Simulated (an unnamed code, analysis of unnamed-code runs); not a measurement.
# Ba2ZnF6 (I4/mmm), nudged elastic band: V_F hop (2.8 Å) (q = 0), part 3 of 5

Aim: the barrier of one jump in Ba2ZnF6 (I4/mmm) at charge 0: V_F hop (2.8 Å). The model is a cell of 36 host atoms with 1 F taken out; F is the atom that moves.

unnamed code; plane-wave PAW DFT, LDA; nudged elastic band between two relaxed defect structures.

So far: The structure; Relaxation of the start point, charge 0; Relaxation of the end point, charge 0.

**4. Nudged elastic band, charge 0**

5 movable images are laid between the ends on a pair-potential path, which keeps atoms from colliding in the first guess. Each image feels the true force across the path and a spring force along it. The highest image is set to climb to the top of the path.

This step: plane-wave PAW DFT, LDA; nudged elastic band between two relaxed defect structures.

The input, q0_M1.neb/input.yaml:

```yaml
crystal:
  lattice:
    - [0.0, -8.07388578, 0.0]
    - [8.07388578, 0.0, 0.0]
    - [-2.01847145, 2.01847145, 7.75712518]
  atoms:
    - { symbol: Ba, position: [0.42137825, 0.41899123, 0.69899625] }
    - { symbol: Ba, position: [0.07221419, 0.0722695, 0.2939609] }
    - { symbol: Zn, position: [0.25213709, 0.25159058, 0.00314996] }
    - { symbol: F, position: [0.3159054, 0.31515627, 0.24792953] }
    - { symbol: F, position: [0.18862198, 0.1883841, 0.75582695] }
    - { symbol: F, position: [0.19750466, 0.00231942, 0.00172314] }
    - { symbol: F, position: [0.12331268, 0.37168511, 0.49675474] }
    - { symbol: F, position: [0.37395116, 0.12378586, 0.49555608] }
    - { symbol: F, position: [0.00252525, 0.30391069, 0.00278688] }
    - { symbol: Ba, position: [0.41961267, 0.92978082, 0.70055061] }
    - { symbol: Ba, position: [0.07499805, 0.5767618, 0.3031027] }
    - { symbol: Zn, position: [0.2513798, 0.74948532, -3.322e-05] }
    - { symbol: F, position: [0.31473094, 0.80808287, 0.24647797] }
    - { symbol: F, position: [0.18800752, 0.68965967, 0.75364041] }
    - { symbol: F, position: [0.30432221, 0.49779809, -0.00310248] }
    - { symbol: F, position: [0.12336923, 0.87650169, 0.49662199] }
    - { symbol: F, position: [0.38045112, 0.62653592, 0.50883947] }
    - { symbol: F, position: [0.00583119, 0.69480343, 0.0003706] }
    - { symbol: Ba, position: [0.93126176, 0.42132172, 0.7018954] }
    - { symbol: Ba, position: [0.57746033, 0.073846, 0.30174134] }
    - { symbol: Zn, position: [0.74941286, 0.25077843, -0.0001176] }
    - { symbol: F, position: [0.80843757, 0.3150041, 0.24629511] }
    - { symbol: F, position: [0.69018739, 0.18757111, 0.75351548] }
    - { symbol: F, position: [0.80602116, 0.00503075, -0.00105472] }
    - { symbol: F, position: [0.62994076, 0.38174617, 0.50862856] }
    - { symbol: F, position: [0.87525422, 0.1229526, 0.49743901] }
    - { symbol: F, position: [0.49895104, 0.19476884, -0.00051478] }
    - { symbol: Ba, position: [0.9304401, 0.93124522, 0.70345121] }
    - { symbol: Ba, position: [0.57675964, 0.57655356, 0.30033549] }
    - { symbol: Zn, position: [0.74410788, 0.74417426, -0.0216578] }
    - { symbol: F, position: [0.80486998, 0.80467238, 0.2306776] }
    - { symbol: F, position: [0.69095392, 0.49409611, -0.00562891] }
    - { symbol: F, position: [0.62785782, 0.87256647, 0.50921422] }
    - { symbol: F, position: [0.87433057, 0.62981405, 0.50916781] }
    - { symbol: F, position: [0.49469465, 0.80840265, -0.00287113] }
basis:
  ecutwfc: 420
  xc_grid: 2
hamiltonian:
  xc: lda
kpoints:
  mp_grid: { grid: [1, 1, 1] }
magnetization:
  spin_polarized: true
  initial_magnetization: 1
  spin_locking: { lock_magnetization: hard }
scf:
  occupations: { method: fixed }
  max_iter: 60
output:
  forces: true
neb:
  images: 5
  f_tol: 0.05
  climbing: true
  initial_path: idpp
  max_iterations: 45
  order_check: false
  final_atoms:
    - { symbol: Ba, position: [0.42441886, 0.42372138, 0.70924089] }
    - { symbol: Ba, position: [0.07439176, 0.07604087, 0.29858123] }
[... 1 atom line left out ...]
    - { symbol: F, position: [0.35488868, 0.31058423, 0.2532432] }
[... 12 atom lines left out ...]
    - { symbol: F, position: [0.37933209, 0.61652094, 0.50123274] }
    - { symbol: F, position: [0.00158886, 0.69669679, -0.00094087] }
    - { symbol: Ba, position: [0.93850207, 0.42604891, 0.70642547] }
[... 3 atom lines left out ...]
    - { symbol: F, position: [0.69879484, 0.22404508, 0.75008468] }
[... 1 atom line left out ...]
    - { symbol: F, position: [0.68812344, 0.64971015, 0.745027] }
[... 3 atom lines left out ...]
    - { symbol: Ba, position: [0.5753742, 0.57996017, 0.2974202] }
    - { symbol: Zn, position: [0.75044806, 0.74683918, -0.00520883] }
[... 1 atom line left out ...]
    - { symbol: F, position: [0.70249342, 0.50425261, 0.01792544] }
    - { symbol: F, position: [0.62827268, 0.8760886, 0.50597463] }
    - { symbol: F, position: [0.87348297, 0.6205049, 0.49910993] }
    - { symbol: F, position: [0.49992379, 0.80116502, -0.0065002] }
```

On the command line:

```
> dft run input.yaml --threads 4 --pin off --max-ram 7536MiB --backend cpu --events-out ev --progress --plain --runs-dir out
```

Numbers of over 12 decimals in the logs are rounded to 6 here.

What it wrote:

```text
[...]
Warning: neb: disabling space-group detection — the band's intermediate images generally break the endpoint symmetry, so no spatial operation reduces the k-mesh or symmetrises the density, except that a semilocal band can use its path's symmetry ahead of [...]
[...]
parallel-image band execution: 4 concurrent image workers
NEB image 0
Crystal: 35 atoms, lattice volume = 505.669 Å³
Basis set: ecut = 420 eV, 9911 PW (Γ), exchange–correlation on 108×108×120 points (8 copies of the dense FFT grid, shifted against one another)
Bands: 180, of which v1, the nominal top of the filled ones, is band 145 counted from 1 (144 counted from 0)
Symmetry: 1 space group operations
k-points: 1
[...]
Starting moments: Σ|m| = 1 μB on 35 of 35 sites
[...]
SCF iter   1: F=—  HF=-77574.006156 eV  |F-HF|=—  |Δ(HF+E_count)|=         —  Δρ=9.18e-2 (↑9.16e-2 ↓9.18e-2)  dr2=1.47e2  dr2_m=7.85e-2  M=1.000 μB ∫|m|=1.038 μB  β_m=0.30  ethr=3.10e-3  ⟨swp⟩=5.0  Hψ=1366  notcnv=0  defer=66
[...]
SCF iter  13: F=-77531.505925 eV  HF=-77531.505925 eV  |F-HF|=2.81e-8  |Δ(HF+E_count)|=   1.69e-7  Δρ=1.72e-6 (↑1.65e-6 ↓1.72e-6)  dr2=4.91e-8  dr2_m=1.66e-10  M=1.000 μB ∫|m|=1.036 μB  ethr=3.46e-11  ⟨swp⟩=2.5  Hψ=1237  notcnv=0
SCF 1 converged in 13 iterations: F = -77531.505925 eV  dr2 = 4.91e-8
[...]
NSCF: frozen V_eff on 1 k-points
NEB image 6
[...]
SCF iter   1: F=—  HF=-77573.534868 eV  |F-HF|=—  |Δ(HF+E_count)|=         —  Δρ=9.24e-2 (↑9.24e-2 ↓9.09e-2)  dr2=1.45e2  dr2_m=4.73e-2  M=1.000 μB ∫|m|=1.025 μB  β_m=0.30  ethr=3.10e-3  ⟨swp⟩=5.0  Hψ=1358  notcnv=0  defer=66
[...]
SCF iter  12: F=-77531.123033 eV  HF=-77531.123033 eV  |F-HF|=3.91e-8  |Δ(HF+E_count)|=   8.41e-8  Δρ=1.73e-6 (↑1.68e-6 ↓1.73e-6)  dr2=6.54e-8  dr2_m=1.36e-10  M=1.000 μB ∫|m|=1.044 μB  ethr=3.46e-11  ⟨swp⟩=3.0  Hψ=1371  notcnv=0
SCF 2 converged in 12 iterations: F = -77531.123033 eV  dr2 = 6.54e-8
[...]
NEB end point (image 0): max|allowed force component| = 1.725e-2 eV/Å (the criterion of neb.relax_end_points is 1.000e-2)
NEB end point (image 6): max|allowed force component| = 9.563e-3 eV/Å (the criterion of neb.relax_end_points is 1.000e-2)
NEB image 1
[...]
SCF iter   1: F=—  HF=-77573.568682 eV  |F-HF|=—  |Δ(HF+E_count)|=         —  Δρ=9.16e-2 (↑9.15e-2 ↓9.16e-2)  dr2=1.45e2  dr2_m=7.82e-2  M=1.000 μB ∫|m|=1.033 μB  β_m=0.30  ethr=3.10e-3  ⟨swp⟩=5.0  Hψ=1366  notcnv=0  defer=66
[...]
SCF iter  13: F=-77531.303226 eV  HF=-77531.303226 eV  |F-HF|=2.56e-8  |Δ(HF+E_count)|=   1.06e-7  Δρ=1.47e-6 (↑1.41e-6 ↓1.47e-6)  dr2=3.42e-8  dr2_m=1.10e-10  M=1.000 μB ∫|m|=1.038 μB  ethr=3.46e-11  ⟨swp⟩=4.0  Hψ=1121  notcnv=0
SCF 3 converged in 13 iterations: F = -77531.303226 eV  dr2 = 3.42e-8
NEB image 2
[...]
SCF iter   1: F=—  HF=-77573.032178 eV  |F-HF|=—  |Δ(HF+E_count)|=         —  Δρ=9.14e-2 (↑9.14e-2 ↓9.13e-2)  dr2=1.43e2  dr2_m=7.36e-2  M=1.000 μB ∫|m|=1.022 μB  β_m=0.30  ethr=3.10e-3  ⟨swp⟩=5.5  Hψ=1365  notcnv=0  defer=65
[...]
SCF iter  13: F=-77530.967458 eV  HF=-77530.967458 eV  |F-HF|=2.55e-8  |Δ(HF+E_count)|=   9.69e-8  Δρ=1.32e-6 (↑1.30e-6 ↓1.32e-6)  dr2=2.68e-8  dr2_m=7.31e-11  M=1.000 μB ∫|m|=1.040 μB  ethr=3.46e-11  ⟨swp⟩=2.0  Hψ=1204  notcnv=0
SCF 4 converged in 13 iterations: F = -77530.967458 eV  dr2 = 2.68e-8
NEB image 3
[...]
SCF iter   1: F=—  HF=-77572.666844 eV  |F-HF|=—  |Δ(HF+E_count)|=         —  Δρ=9.14e-2 (↑9.14e-2 ↓9.12e-2)  dr2=1.43e2  dr2_m=5.87e-2  M=1.000 μB ∫|m|=1.020 μB  β_m=0.30  ethr=3.10e-3  ⟨swp⟩=6.0  Hψ=1370  notcnv=0  defer=62
[...]
SCF iter  13: F=-77530.712275 eV  HF=-77530.712275 eV  |F-HF|=2.64e-8  |Δ(HF+E_count)|=   2.20e-7  Δρ=1.57e-6 (↑1.54e-6 ↓1.57e-6)  dr2=4.78e-8  dr2_m=5.85e-11  M=1.000 μB ∫|m|=1.044 μB  ethr=3.46e-11  ⟨swp⟩=2.0  Hψ=1190  notcnv=0
SCF 5 converged in 13 iterations: F = -77530.712275 eV  dr2 = 4.78e-8
NEB image 4
[...]
SCF iter   1: F=—  HF=-77572.661673 eV  |F-HF|=—  |Δ(HF+E_count)|=         —  Δρ=9.20e-2 (↑9.20e-2 ↓9.12e-2)  dr2=1.43e2  dr2_m=3.59e-2  M=1.000 μB ∫|m|=1.021 μB  β_m=0.30  ethr=3.10e-3  ⟨swp⟩=6.0  Hψ=1364  notcnv=0  defer=66
[...]
SCF iter  13: F=-77530.654278 eV  HF=-77530.654278 eV  |F-HF|=2.68e-8  |Δ(HF+E_count)|=   2.59e-7  Δρ=1.80e-6 (↑1.69e-6 ↓1.80e-6)  dr2=5.50e-8  dr2_m=1.33e-10  M=1.000 μB ∫|m|=1.050 μB  ethr=3.46e-11  ⟨swp⟩=3.0  Hψ=1348  notcnv=0
SCF 6 converged in 13 iterations: F = -77530.654278 eV  dr2 = 5.50e-8
NEB image 5
[...]
SCF iter   1: F=—  HF=-77573.129635 eV  |F-HF|=—  |Δ(HF+E_count)|=         —  Δρ=9.25e-2 (↑9.25e-2 ↓9.11e-2)  dr2=1.45e2  dr2_m=3.98e-2  M=1.000 μB ∫|m|=1.024 μB  β_m=0.30  ethr=3.10e-3  ⟨swp⟩=6.0  Hψ=1364  notcnv=0  defer=62
[...]
SCF iter  13: F=-77530.860006 eV  HF=-77530.860006 eV  |F-HF|=4.56e-8  |Δ(HF+E_count)|=   9.74e-8  Δρ=1.85e-6 (↑1.82e-6 ↓1.85e-6)  dr2=4.67e-8  dr2_m=1.99e-10  M=1.000 μB ∫|m|=1.051 μB  ethr=3.46e-11  ⟨swp⟩=4.0  Hψ=1122  notcnv=0
SCF 7 converged in 13 iterations: F = -77530.860006 eV  dr2 = 4.67e-8
NEB iter   1: max|band force component| = 6.857e-1 eV/Å  barrier→ = 0.8516 eV  barrier← = 0.4688 eV  Δτ_max = 0.2000 Å  (90 SCF iters)
  M     (μB):  +1.0000  +1.0000  +1.0000  +1.0000  +1.0000  +1.0000  +1.0000
  M_abs (μB):   1.0330   1.0337   1.0346   1.0361   1.0395   1.0408   1.0381
NEB image 1
[...]
Starting moments: Σ|m| = 1 μB on 35 of 35 sites; this step starts from the density that it was given
[...]
iter 1 solved again at ethr=1.99e-4 eV; its pass at ethr=3.10e-3 eV (dr2=5.75e-1 eV) is discarded
[...]
SCF iter   9: F=-77531.266916 eV  HF=-77531.266916 eV  |F-HF|=4.28e-9  |Δ(HF+E_count)|=   1.76e-7  Δρ=1.32e-6 (↑1.31e-6 ↓1.32e-6)  dr2=3.57e-8  dr2_m=1.45e-10  M=1.000 μB ∫|m|=1.035 μB  ethr=3.46e-11  ⟨swp⟩=3.0  Hψ=1244  notcnv=0
SCF 8 converged in 9 iterations: F = -77531.266916 eV  dr2 = 3.57e-8
NEB image 2
[...]
SCF iter  10: F=-77530.881746 eV  HF=-77530.881746 eV  |F-HF|=1.34e-8  |Δ(HF+E_count)|=   1.64e-8  Δρ=9.91e-7 (↑9.73e-7 ↓9.91e-7)  dr2=1.24e-8  dr2_m=1.38e-11  M=1.000 μB ∫|m|=1.037 μB  ethr=2.02e-11  ⟨swp⟩=1.0  Hψ=931  notcnv=0
SCF 9 converged in 10 iterations: F = -77530.881746 eV  dr2 = 1.24e-8
NEB image 3
[...]
SCF iter   7: F=-77530.831546 eV  HF=-77530.831546 eV  |F-HF|=2.78e-8  |Δ(HF+E_count)|=   3.51e-8  Δρ=1.54e-6 (↑1.54e-6 ↓1.52e-6)  dr2=3.15e-8  dr2_m=2.07e-10  M=1.000 μB ∫|m|=1.050 μB  ethr=3.46e-11  ⟨swp⟩=4.0  Hψ=1099  notcnv=0
SCF 33 converged in 7 iterations: F = -77530.831546 eV  dr2 = 3.15e-8
NEB image 1
[...]
NEB image 2
[...]
NEB image 3
[...]
NEB image 5
[...]
NEB image 4
[...]
the band table was solved once a step of the walk had ended and its energy, with any forces and stress, was formed, with the checks that follow a solve (1735 applications of the Hamiltonian). They found nothing against the state; [...]
NEB iter   7: max|band force component| = 4.034e-2 eV/Å  barrier→ = 0.6744 eV  barrier← = 0.2915 eV  CI = image 4  Δτ_max = 0.0000 Å  (7 SCF iters)
  M     (μB):  +1.0000  +1.0000  +1.0000  +1.0000  +1.0000  +1.0000  +1.0000
  M_abs (μB):   1.0330   1.0332   1.0339   1.0344   1.0365   1.0401   1.0381
NEB image 0, for a test of the images' electronic states
iteration 13: the least curvature of the free energy that was read at this close is 0.940 (0.940 in the run's own bands): not negative
NEB image 4, for a test of the images' electronic states
[...]
NEB image 6, for a test of the images' electronic states
[...]
NEB image 0, for a test of the images' electronic states
[...]
SCF iter   9: F=-77531.505925 eV  HF=-77531.505925 eV  |F-HF|=2.91e-10  |Δ(HF+E_count)|=   8.98e-8  Δρ=1.15e-6 (↑1.15e-6 ↓1.15e-6)  dr2=2.19e-8  dr2_m=4.26e-11  M=1.000 μB ∫|m|=1.036 μB  ethr=3.46e-11  ⟨swp⟩=4.0  Hψ=978  notcnv=0
SCF 34 converged in 9 iterations: F = -77531.505925 eV  dr2 = 2.19e-8
NEB image 4, for a test of the images' electronic states
[...]
SCF iter  10: F=-77530.831546 eV  HF=-77530.831546 eV  |F-HF|=3.79e-8  |Δ(HF+E_count)|=   2.27e-8  Δρ=1.73e-6 (↑1.72e-6 ↓1.73e-6)  dr2=3.66e-8  dr2_m=1.27e-10  M=1.000 μB ∫|m|=1.050 μB  ethr=2.08e-11  ⟨swp⟩=2.0  Hψ=957  notcnv=0
SCF 35 converged in 10 iterations: F = -77530.831546 eV  dr2 = 3.66e-8
NEB image 4, for a test of the images' electronic states
[...]
SCF iter  10: F=-77530.831546 eV  HF=-77530.831546 eV  |F-HF|=2.37e-8  |Δ(HF+E_count)|=   1.59e-8  Δρ=1.50e-6 (↑1.44e-6 ↓1.50e-6)  dr2=2.97e-8  dr2_m=9.54e-11  M=1.000 μB ∫|m|=1.050 μB  ethr=3.40e-11  ⟨swp⟩=2.0  Hψ=947  notcnv=0
SCF 36 converged in 10 iterations: F = -77530.831546 eV  dr2 = 2.97e-8
NEB image 6, for a test of the images' electronic states
[...]
SCF iter  10: F=-77531.123033 eV  HF=-77531.123033 eV  |F-HF|=2.95e-8  |Δ(HF+E_count)|=   3.33e-9  Δρ=1.75e-6 (↑1.75e-6 ↓1.73e-6)  dr2=3.76e-8  dr2_m=1.66e-10  M=1.000 μB ∫|m|=1.044 μB  ethr=2.89e-11  ⟨swp⟩=2.0  Hψ=939  notcnv=0
SCF 37 converged in 10 iterations: F = -77531.123033 eV  dr2 = 3.76e-8
SCF converged after 7 iterations
[...]
Magnetization: 1.0000 μB (145.0000 up, 144.0000 down)
Absolute magnetization: 1.0365 μB (∫|ρ↑−ρ↓|, with the PAW one-centre terms)
[...]
Per-site moments (μB) at R_I (Å): [(0.0031773, 1.017610), (0.0021343, 1.030474), (0.00879297, 0.796698), [... 32 left out ...]
Free energy (F): -77530.831546 eV
[...]
Internal energy: -77530.831546 eV  (E = F + TS)
E sigma→0 (E₀):  -77530.831546 eV
Fermi energy:    9.910942 (↑ 9.910942, ↓ 5.813584) eV
[...]
--- Forces (eV/Å), atoms counted from 1 ---
  atom   1  Ba    -0.00607271     0.01362991     0.00061052
  atom   2  Ba    -0.01092171     0.00488120    -0.00416299
  [... 14 atoms left out ...]
  atom  17  F      0.00219522     0.00173900     0.00192286
  [... 1 atom left out ...]
  atom  19  Ba     0.00567744    -0.01308985    -0.00332363
  [... 3 atoms left out ...]
  atom  23  F      0.00471725    -0.00358471     0.00046265
  [... 1 atom left out ...]
  atom  25  F     -0.00762487     0.00184911     0.00861063
  [... 3 atoms left out ...]
  atom  29  Ba     0.02340917     0.00202412    -0.00775417
  atom  30  Zn     0.01222232     0.00721697     0.01687378
  [... 1 atom left out ...]
  atom  32  F      0.00465498    -0.00398712    -0.00489725
  atom  33  F      0.00184696     0.00128471    -0.00275160
  atom  34  F     -0.00577325    -0.00204260     0.00574963
  [... 1 atom left out ...]
  max |Σ_I F_I| component: 1.18e-4 eV/Å
--- Band table (eV) ---
[...]
this run last wrote the band of iteration 7 to <dir>; this run last wrote the band within `neb.f_tol` of iteration 6 to <dir>
--- NEB band (7 images, 7 band iterations, 307 SCF iterations, 39 more in tests of the images' electronic states and relaxations of end points) ---
  forward barrier  = 0.674379 eV
  backward barrier = 0.291487 eV
  climbing image's point = of an order that was not read
  energies are F+E_penalty+E_count in eV, relative to image 0
  image     s (Å)  Δ vs image 0  max|band force component| (eV/Å)     M (μB)  M_abs (μB)
      0    0.0000      0.000000                                 —    +1.0000      1.0330
      1    0.4721      0.095514                          1.579e-2    +1.0000      1.0332
      2    0.9439      0.353293                          2.246e-2    +1.0000      1.0339
      3    1.4156      0.575150                          4.034e-2    +1.0000      1.0344
  *   4    1.8947      0.674379                          2.329e-2    +1.0000      1.0365
      5    2.3663      0.521466                          3.347e-2    +1.0000      1.0401
      6    2.8394      0.382892                                 —    +1.0000      1.0381
  climbing-image geometry (image 4):
  cell:  # Å, volume = 505.6686 Å³
    - [0.0, -8.07388578, 0.0]
    - [8.07388578, 0.0, 0.0]
    - [-2.01847145, 2.01847145, 7.75712518]
  atoms:
    - { symbol: Ba, position: [0.418386, 0.420511, 0.707772] }
    - { symbol: Ba, position: [0.070736, 0.074902, 0.293687] }
    - { symbol: Zn, position: [0.257320, 0.249466, 0.008339] }
    - { symbol: F, position: [0.356537, 0.310048, 0.254199] }
    - { symbol: F, position: [0.181317, 0.184412, 0.757794] }
    - { symbol: F, position: [0.202136, 0.003017, 0.008335] }
    - { symbol: F, position: [0.124594, 0.369833, 0.488693] }
    - { symbol: F, position: [0.382366, 0.129582, 0.496428] }
    - { symbol: F, position: [0.012289, 0.299341, 0.028895] }
    - { symbol: Ba, position: [0.418003, 0.925173, 0.694485] }
    - { symbol: Ba, position: [0.072953, 0.580986, 0.297523] }
    - { symbol: Zn, position: [0.250916, 0.749600, 0.000655] }
    - { symbol: F, position: [0.318561, 0.809290, 0.249403] }
    - { symbol: F, position: [0.187263, 0.690910, 0.752071] }
    - { symbol: F, position: [0.296279, 0.496003, -0.001417] }
    - { symbol: F, position: [0.122893, 0.881381, 0.494663] }
    - { symbol: F, position: [0.366211, 0.621637, 0.499766] }
    - { symbol: F, position: [0.004328, 0.697788, -0.002959] }
    - { symbol: Ba, position: [0.943685, 0.423212, 0.706951] }
    - { symbol: Ba, position: [0.574998, 0.058030, 0.287331] }
    - { symbol: Zn, position: [0.748946, 0.253691, 0.002557] }
    - { symbol: F, position: [0.777559, 0.307224, 0.253744] }
    - { symbol: F, position: [0.701465, 0.212256, 0.753258] }
    - { symbol: F, position: [0.801945, 0.008085, -0.006841] }
    - { symbol: F, position: [0.668798, 0.562132, 0.663977] }
    - { symbol: F, position: [0.868331, 0.128612, 0.496841] }
    - { symbol: F, position: [0.494601, 0.189162, -0.023513] }
    - { symbol: Ba, position: [0.930144, 0.929801, 0.701055] }
    - { symbol: Ba, position: [0.580306, 0.579301, 0.313839] }
    - { symbol: Zn, position: [0.745228, 0.742181, -0.019469] }
    - { symbol: F, position: [0.806564, 0.815131, 0.236939] }
    - { symbol: F, position: [0.700776, 0.500266, 0.015669] }
    - { symbol: F, position: [0.629322, 0.876753, 0.511304] }
    - { symbol: F, position: [0.884461, 0.627971, 0.500213] }
    - { symbol: F, position: [0.492680, 0.799774, -0.010756] }
```

The job ended after 4 min (4 threads of Arm Neoverse V1, shared host; peak memory 2.5 GiB; 11 min of CPU time).

Images along the path:

```
image  path (Å)  energy (eV)      F25: x, y, z (Å)
    0     0.000       0.0000  2.056, -4.059, 3.945
    1     0.472       0.0955  2.256, -4.063, 4.156
    2     0.944       0.3533  2.579, -4.065, 4.455
    3     1.416       0.5752  2.905, -4.064, 4.780
    4     1.895       0.6744  3.198, -4.060, 5.151
    5     2.366       0.5215  3.427, -4.063, 5.534
    6     2.839       0.3829  3.742, -4.052, 5.779
```

Numbers from this step:

- free energy: -77530.8315 eV
- total moment: 1 μB
- integral of the absolute spin density: 1.037 μB
- spin contamination: 5.53e-4
- barrier forward: 0.6744 eV
- barrier backward: 0.2915 eV
- end less start: 0.3829 eV
- hop length: 2.491 Å

Track of the atom that was set to move:

```
image  x (Å)   y (Å)  z (Å)  nearest neighbour  distance (Å)
    0  2.056  -4.059  3.945                 Ba         2.535
    1  2.256  -4.063  4.156                 Ba         2.473
    2  2.579  -4.065  4.455                 Ba         2.421
    3  2.905  -4.064   4.78                 Ba         2.423
    4  3.198   -4.06  5.151                 Ba         2.467
    5  3.427  -4.063  5.534                 Zn         2.152
    6  3.742  -4.052  5.779                 Zn         1.958
```

The band met its tolerance of 0.05 eV/Å after 7 iterations, with image 4 on top (the start counts as 0). F25, which moves farthest between the ends, has 4 Ba at 2.53 to 2.62 Å and 7 F at 2.80 to 2.90 Å nearest at the start and 2 Ba at 2.47 Å, 2 F at 2.58 Å and 1 Zn at 2.59 Å at the top.

[end of part 3 of 5]

[Logs are printed without paths, hosts, clocks, repeated set-up lines and the standing remarks that a program may print on its own settings, such as how far it seeks lower states.]

[Hosts, paths, dates, database ids (printed as entryN), source tags and the programs' standing remarks are cut or masked in the printed files.]
